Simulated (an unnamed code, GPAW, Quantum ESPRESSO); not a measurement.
# Trilayer ABC graphene: surface electronic structure, part 2 of 7

Aim: the bands that angle-resolved photoemission would see on trilayer ABC graphene, and the vacuum level.

What experiments report for this system:
- Work function, 3 ML region: 4.45 eV (threshold X-PEEM, erfc fit, Schottky corrected; furnace (CCS) grown on 6H-SiC(000-1), 3 ML region; local micron-scale region on SiC; graphene electron-doped by interface charge transfer; Schottky-corrected threshold). “Microscopic correlation between chemical and electronic states in epitaxial graphene on SiC(000-1)”, 2011, arxiv:1104.1359.

unnamed code, Quantum ESPRESSO 7.5 and GPAW 26.7.0; DFT, PBEsol, plane-wave PAW, default files, scalar-relativistic (the session's first sound run).

So far, work function, upper face (eV): step 3 (relaxation) 4.32.

### Step 4. Bands by layer (continued)

A(k,E), top over k along the path and E. Zero: Fermi level.

Ten even steps from '_' (0.0 eV⁻¹) to '@' (2.8 eV⁻¹), each cell a mean:
```
______....__________..::--::..____________..________________
______--__________________________________--________________
____....__________________________________..::______________
____::______________________________________--==--::________
__..::________________________________________::::--++--____
__::__________________________________________________::==__
==..____________________________________________________..==
**________________________________________________________**
..::____________________________________________________--..
__::__________________________________________________==::__
____::____________________________________________..==::____
____....____________________________________::======..______
______::______________::@@--________________--....__________
______....__________==@@==%%++..__________::..______________
________::________==++______++++________..::________________
________..::____::--::______..::**..__..::__________________
__________::..__----__________--__==--::..__________________
____________::++::..____________--__**++____________________
____________--====______________--::::--++::________________
____________==**::..__________..::++______--****--__________
__________--::::::::..........::::::____________--==________
__________--::____..::::::::::::....::____________::..______
```
Columns: k along the path (Å⁻¹) from 0 to 4.03; rows upwards: E (eV) from -7.7 to 3.7.

A(k,E), middle over k along the path and E. Zero: Fermi level.

Ten even steps from '0' (0.0 eV⁻¹) to '9' (2.8 eV⁻¹), each cell a mean:
```
000210000000000000000100000000
000200000000000000000300000000
001100000000000000000120000000
003000000000000000000033331000
021000000000000000000002234400
120000000000000000000000000240
500000000000000000000000000016
500000000000000000000000000005
120000000000000000000000000021
021000000000000000000000000420
002000000000000000000000023200
000200000000000000000023432000
001100000002930000000123200000
000210000049386100000110000000
000011000450005500002200000000
000021002320001261011100000000
000001204300000305312000000000
000001162100000031550000000000
000000445000000043135200000000
000000551200000114100366300000
000003231022222113000000330000
000003301200000221200000021000
```
Columns: k along the path (Å⁻¹) from 0 to 4.03; rows upwards: E (eV) from -7.7 to 3.7.

Peaks of A(k,E) at the labelled points: for each region the eleven nearest the zero at most, each over 6 % of that point's highest, and the highest may be left out; weight and spread sum the levels within three half widths or 0.3 eV, so near peaks share levels. Peaks of the spectral function:

```csv
point,weight on,E (eV),A (1/eV),weight near the peak,rms spread of levels (eV)
K,total,-0.26,12.93,4,0.132
K,total,0,13.48,6,0.216
K,total,0.26,12.77,4,0.133
K,top,-0.26,3.302,1.486,0.124
K,top,0,6.475,2,0.188
K,top,0.26,3.389,1.507,0.126
K,middle,-0.26,6.321,1.027,0.032
K,middle,0.26,5.991,0.986,0.033
Γ,total,-7.14,6.406,1,0
Γ,total,-2.98,36.86,6,0.004
Γ,total,3.46,6.441,1,0
Γ,top,-7.14,1.659,0.257,0
Γ,top,-3,12.21,2,0.003
Γ,top,3.46,2.411,0.373,0
Γ,middle,-7.14,3.088,0.485,0
Γ,middle,-2.98,12.44,2,0.004
Γ,middle,3.46,0.79,0.125,0
M,total,-6.42,17.84,3,0.01
M,total,-2.6,6.761,2,0.099
M,total,-2.4,6.9,3,0.172
M,total,-2.18,6.668,2,0.111
M,total,1.44,6.659,2,0.134
M,total,1.7,6.879,3,0.189
M,total,1.9,6.839,2,0.097
M,top,-6.44,5.978,1,0.009
M,top,-2.6,1.696,0.728,0.093
M,top,-2.4,3.237,1,0.15
M,top,-2.18,1.877,0.765,0.106
M,top,1.44,1.859,0.763,0.128
M,top,1.7,3.232,1,0.166
M,top,1.9,1.723,0.728,0.091
M,middle,-6.42,5.924,1,0.013
M,middle,-2.6,3.368,0.544,0.032
M,middle,-2.18,2.915,0.47,0.038
M,middle,1.44,2.94,0.473,0.051
M,middle,1.9,3.393,0.545,0.035
```

The DOS has structure finer than the step of the table below, so its rows give means over 0.5 eV, whole bins alone (the curve runs from -21.5 to 7.42 eV). Peaks (eV: height): total -8.18: 2.92, -7.28: 2.74, -6.58: 3.59, -6.08: 3.04, -5.38: 2.43, -4.67: 2.96, -4.08: 2.68; C 2p -8.18: 2.52, -7.17: 2.54, -6.58: 3.44, -6.08: 2.89, -5.38: 2.36, -4.67: 2.88, -4.08: 2.64; C 2s -19.07: 0.821, -18.68: 0.822, -18.07: 0.832, -17.57: 0.795, -16.88: 0.849, -16.07: 0.843, -14.18: 0.992.

Table of DOS by E, zero at the Fermi level; means over each step; values in states/eV/cell:

```csv
E (eV),total,C 2p,C 2s
-20.5,0,0,0
-20.0,0.0109,2.5e-4,0.0105
-19.5,0.562,0.0355,0.518
-19.0,0.906,0.140,0.752
-18.5,0.906,0.216,0.675
-18.0,0.919,0.273,0.631
-17.5,1.03,0.356,0.659
-17.0,0.957,0.368,0.573
-16.5,0.802,0.325,0.464
-16.0,1.17,0.506,0.644
-15.5,0.795,0.359,0.426
-15.0,1.20,0.552,0.631
-14.5,1.02,0.462,0.550
-14.0,0.984,0.438,0.537
-13.5,0.667,0.351,0.310
-13.0,0.825,0.571,0.243
-12.5,1.20,0.803,0.380
-12.0,1.11,0.720,0.379
-11.5,0.995,0.667,0.319
-11.0,0.871,0.602,0.261
-10.5,0.979,0.731,0.239
-10.0,1.02,0.815,0.195
-9.5,1.18,0.931,0.244
-9.0,1.44,1.19,0.238
-8.5,0.746,0.636,0.104
-8.0,1.88,1.64,0.216
-7.5,1.81,1.64,0.152
-7.0,2.30,2.14,0.130
-6.5,3.02,2.90,0.0987
-6.0,2.62,2.51,0.0904
-5.5,2.16,2.09,0.0579
-5.0,1.76,1.71,0.0371
-4.5,1.66,1.62,0.0259
-4.0,1.95,1.92,0.0210
-3.5,1.53,1.52,0.00563
-3.0,1.53,1.52,0.00149
-2.5,1.27,1.27,1.1e-4
-2.0,1.07,1.07,5.7e-5
-1.5,0.584,0.582,2.1e-5
-1.0,0.366,0.364,7.0e-6
-0.5,0.150,0.149,2.0e-6
0.0,0.0921,0.0915,0
0.5,0.123,0.122,0
1.0,0.513,0.505,2.0e-6
1.5,1.16,1.12,2.4e-5
2.0,1.23,1.18,3.2e-5
2.5,0.969,0.930,2.8e-5
3.0,0.805,0.772,3.7e-5
3.5,0.765,0.593,7.9e-4
4.0,1.19,0.740,7.1e-4
4.5,1.01,0.450,4.4e-4
5.0,1.36,0.679,4.0e-4
5.5,1.26,0.426,5.4e-4
6.0,1.52,0.463,1.0e-3
6.5,1.78,0.553,0.00151
7.0,1.43,0.293,0.0174
```

This run's widths, added to any smearing of the DOS itself: Gaussian 0.35 eV, Lorentzian 0.1 eV plus 0.08 an eV of depth. The intensity by binding energy, zero at the Fermi level; values in % of the maximum within 13 eV:

```csv
binding energy (eV),21.2 eV,60 eV,1486.7 eV,5950 eV,8047.8 eV
-1,1.49,1.75,1.67,1.49,1.47
0,4.45,4.66,2.50,1.90,1.84
1,18.8,18.4,5.73,3.01,2.76
2,45.3,43.7,11.6,4.97,4.36
3,62.3,59.9,16.4,7.26,6.43
4,73.0,70.9,23.4,12.9,12.0
5,77.8,76.5,31.2,20.3,19.4
6,95.3,94.8,45.6,32.7,31.5
7,86.2,88.3,56.6,45.6,44.6
8,58.8,63.8,61.7,55.2,54.6
9,42.6,50.2,66.2,62.4,62.0
10,33.7,44.4,71.6,69.2,69.0
11,19.5,40.4,82.3,81.3,81.2
12,-,42.6,98.2,98.0,98.0
13,-,38.6,98.7,99.2,99.3
14,-,38.7,124,126,126
15,-,40.7,139,142,142
16,-,38.7,139,143,143
17,-,36.7,142,146,146
18,-,33.9,143,148,148
19,-,27.0,125,129,129
20,-,13.1,61.1,63.3,63.5
21,-,5.78,25.1,25.9,26.0
```

Maxima picked by a test of local sharpness, so broad peaks and shoulders can be missing; peaks within 0.45 eV of a curve's cut are left out. Valence peaks, by row:

```csv
photon energy (eV),binding energy (eV),height (% of the maximum within 13 eV),main shell,its share (%)
21.2,6.4,100,C 2p,99.1
21.2,4.8,78.52,C 2p,99.48
21.2,4.05,73.31,C 2p,99.69
21.2,2.35,55.31,C 2p,99.93
60,12.15,42.71,C 2p,62.64
60,6.45,100,C 2p,94.67
60,4.8,77.07,C 2p,96.75
60,4.05,71.13,C 2p,97.88
1487,17.75,143.4,C 2s,98.41
1487,15.1,139,C 2s,97.32
1487,12.35,100,C 2s,94.4
1487,8.15,62.39,C 2s,82.03
5950,17.8,147.9,C 2s,99.6
5950,15.15,142.2,C 2s,99.31
5950,12.35,100,C 2s,98.52
5950,8.2,56.42,C 2s,94.85
8048,17.8,148.3,C 2s,99.7
8048,15.15,142.5,C 2s,99.49
8048,12.35,100,C 2s,98.89
8048,8.2,55.89,C 2s,96.12
```

From the Fermi level. The planar mean, electrostatic potential by z:

z (Å), planar mean, electrostatic potential (eV) and a bar from the least value:
```
        0        4.3 ##############################
        1        4.3 ##############################
        2        4.3 ##############################
        3        4.3 ##############################
        4        4.3 ##############################
        5        4.3 ##############################
        6        3.9 ##############################
        7      -10.0 #################
        8      -10.0 #################
        9        3.9 ##############################
       10        1.9 ############################
       11      -28.5 
       12        1.9 ############################
       13        3.9 ##############################
       14       -9.7 #################
       15      -10.3 #################
       16        3.9 ##############################
       17        4.3 ##############################
       18        4.3 ##############################
       19        4.3 ##############################
       20        4.3 ##############################
       21        4.3 ##############################
```

Shapes are the site's partial DOS without matrix elements, which overweights lines from ligand s bands. The intensity by emission energy less the core level's binding energy, zero at the Fermi level; read off at these points; values in % of the unpolarised maximum:

```csv
emission energy less the core level's binding energy (eV),C K,"C K, E along x","C K, E along y","C K, E along z"
-21.0,1.71,2.46,2.46,0.223
-20.0,3.17,4.61,4.61,0.275
-19.0,6.56,9.67,9.67,0.336
-18.0,10.7,15.9,15.9,0.369
-17.0,14.1,21.0,21.0,0.411
-16.0,16.9,25.1,25.1,0.480
-15.0,19.1,28.4,28.4,0.581
-14.0,20.0,29.7,29.7,0.729
-13.0,24.6,36.4,36.4,0.949
-12.0,29.0,42.8,42.8,1.30
-11.0,30.2,44.3,44.3,1.94
-10.0,36.3,52.8,52.8,3.33
-9.0,43.7,61.4,61.4,8.45
-8.0,60.0,73.0,73.0,33.9
-7.0,88.4,95.3,95.3,74.5
-6.5,99.2,105,105,87.6
-6.4,99.8,105,105,89.4
-6.0,97.1,98.3,98.3,94.7
-5.0,81.4,70.3,70.3,104
-4.0,73.6,53.2,53.2,114
-3.0,63.9,26.4,26.4,139
-2.5,56.8,10.6,10.6,149
-2.0,45.9,4.81,4.81,128
-1.0,19.7,2.44,2.44,54.1
0.0,5.05,1.65,1.65,11.7
1.0,1.64,1.22,1.22,2.48
```

Recipe: projected DOS times atomic cross section and asymmetry factor (unpolarised light, 54.7° from the beam), occupied states only, Fermi edge at 77 K, a Lorentzian width of 0.1 eV growing by 0.08 eV per eV of binding energy, and a resolution of 0.35 eV. Each atom is damped by exp[−depth/(λ cos θ)], θ = 30° from the normal, λ from the universal curve. Curves are cut 10 eV under the photon energy, above any shell that the free atom's threshold puts out of reach, or at the lower edge of the window: 11.2 eV at 21.2 eV, 21.5 eV at 60 eV, 21.5 eV at 1486.7 eV, 21.5 eV at 5950 eV and 21.5 eV at 8047.8 eV. Matrix elements of the solid and inelastic losses aren't modelled, nor non-dipole terms, which matter above 3 keV.

Share of each shell in the spectrum's area (%), by photon energy:

```csv
shell,21.2 eV,60 eV,1486.7 eV,5950 eV,8047.8 eV
C 2s,1.5,25.2,90.3,97.4,98.0
C 2p,98.5,74.8,9.7,2.6,2.0
```

Cross sections used, in Mb an electron:

```csv
shell,21.2 eV,60 eV,1486.7 eV,5950 eV,8047.8 eV
C 2s,0.58,0.38,3.1e-4,5.1e-6,2.0e-6
C 2p,2.7,0.33,9.8e-6,4.0e-8,1.2e-8
```

Regions along c: top from 12.8 to 18.5 Å, middle from 9.3 to 12.8 Å.

States with weight above 0.08 nearest the zero at K of the zone, within the window kept, -7.9 to 4.0 eV (levels that the program groups as degenerate share a row):

```csv
E (eV),"weight, total","weight, top","weight, middle"
-0.27,1.00,0.25,0.51
-0.26,1.00,0.25,0.51
-0.01,1.00,0.50,0.01
0.01,1.00,0.50,0.01
0.26,1.00,0.26,0.48
0.27,1.00,0.26,0.49
```

States with weight above 0.08 nearest the zero at Γ of the zone, within the window kept, -7.9 to 4.0 eV (levels that the program groups as degenerate share a row):

```csv
E (eV),"weight, total","weight, top","weight, middle"
-7.73,1.00,0.49,0.01
-7.14,1.00,0.26,0.48
-2.99,1.00,0.36,0.27
-2.99,1.00,0.35,0.31
-2.99,1.00,0.50,0.00
-2.99,1.00,0.50,0.00
-2.99,1.00,0.14,0.73
-2.98,1.00,0.15,0.69
3.47,1.00,0.37,0.12
3.77,1.00,0.42,0.02
```

States with weight above 0.08 nearest the zero at M of the zone, within the window kept, -7.9 to 4.0 eV (levels that the program groups as degenerate share a row):

```csv
E (eV),"weight, total","weight, top","weight, middle"
-6.44,1.00,0.28,0.43
-6.43,1.00,0.50,0.00
-6.42,1.00,0.22,0.57
-2.61,1.00,0.23,0.53
-2.41,1.00,0.49,0.01
-2.19,1.00,0.27,0.46
1.44,1.00,0.27,0.46
1.71,1.00,0.49,0.02
1.90,1.00,0.24,0.53
```

The largest force component on a free atom is 0.011 eV/Å, so the atoms are at rest for these settings too. At the Fermi level the DOS is 0.10 states/eV a cell, a small value.

Cost of the run (unnamed code, SCF, states at listed k-points, fields at the nuclei and DOS, PBEsol, C, 6 atoms, k-mesh 18×18×1, cutoff 420 eV): 3.5 s of wall time on 4 threads of Intel Xeon Platinum 8488C (Sapphire Rapids), shared host.

[end of part 2 of 7]

[Logs are printed without paths, hosts, clocks, repeated set-up lines and the standing remarks that a program may print on its own settings, such as how far it seeks lower states.]

[Hosts, paths, dates, database ids (printed as entryN), source tags and the programs' standing remarks are cut or masked in the printed files.]

[Maps of the electrostatic potential energy from the unnamed code leave out the sawtooth potential of an applied field or a dipole correction, so their vacuum need not be flat; work functions include it.]
